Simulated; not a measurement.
Some values are withheld and marked by numbers in brackets.

```
BaTiO3 (R3m): from the cell to its phonons
1.0
     2.78790    1.60959    2.28046
    -2.78790    1.60959    2.28046
     0.00000   -3.21919    2.28046
Ba Ti O
1 1 3
Direct
  0.99905 0.99905 0.99905
  0.49023 0.49023 0.49023
  0.50856 0.50856 0.01281
  0.01281 0.50856 0.50856
  0.50856 0.01281 0.50856
# method: DFT LDA, scalar-relativistic, plane waves, PAW
# program: unnamed code
# settings of one run: cutoff 420 eV, 6×6×6 k-mesh, fixed occupations
# cost: 3 runs, 8.9 min in all on 4 threads of Arm Neoverse N1, shared host (the runs of this entry)
# notes: Spin-orbit coupling is left out, which can matter for the heavy elements here. These are harmonic frequencies at zero temperature: anharmonic shifts, linewidths and thermal expansion are left out.
# space group after relaxation (within 0.01 Å): R3m
# volume per atom: 12.3 Å³
# gap on the k-mesh: 2.16 eV
# highest optical mode at the zone centre (no LO-TO term): [2]
# top of the zone-centre spectrum with the field: [1]
# lowest optical zone-centre mode: 160 cm⁻¹
# mean high-frequency dielectric constant: 6.24
# mean static dielectric constant: 85.6
# largest Born charge (third of the trace): 6.63 e
# imaginary modes at Γ (the only wavevector solved): none
```

Q: Give the missing entries.

[1] top of the zone-centre spectrum with the field (BaTiO3 (R3m)): 701 cm⁻¹. With the macroscopic field of the longitudinal modes the top of the zone-centre spectrum lies at 701 cm⁻¹, against 512 cm⁻¹ without it.
[2] highest optical mode at the zone centre (no LO-TO term) (BaTiO3 (R3m)): 512 cm⁻¹. Without the field, the optical modes at Γ span 160 to 512 cm⁻¹.

[Logs are printed without paths, hosts, clocks, repeated set-up lines and the standing remarks that a program may print on its own settings, such as how far it seeks lower states.]

[Hosts, paths, dates, database ids (printed as entryN), source tags and the programs' standing remarks are cut or masked in the printed files.]
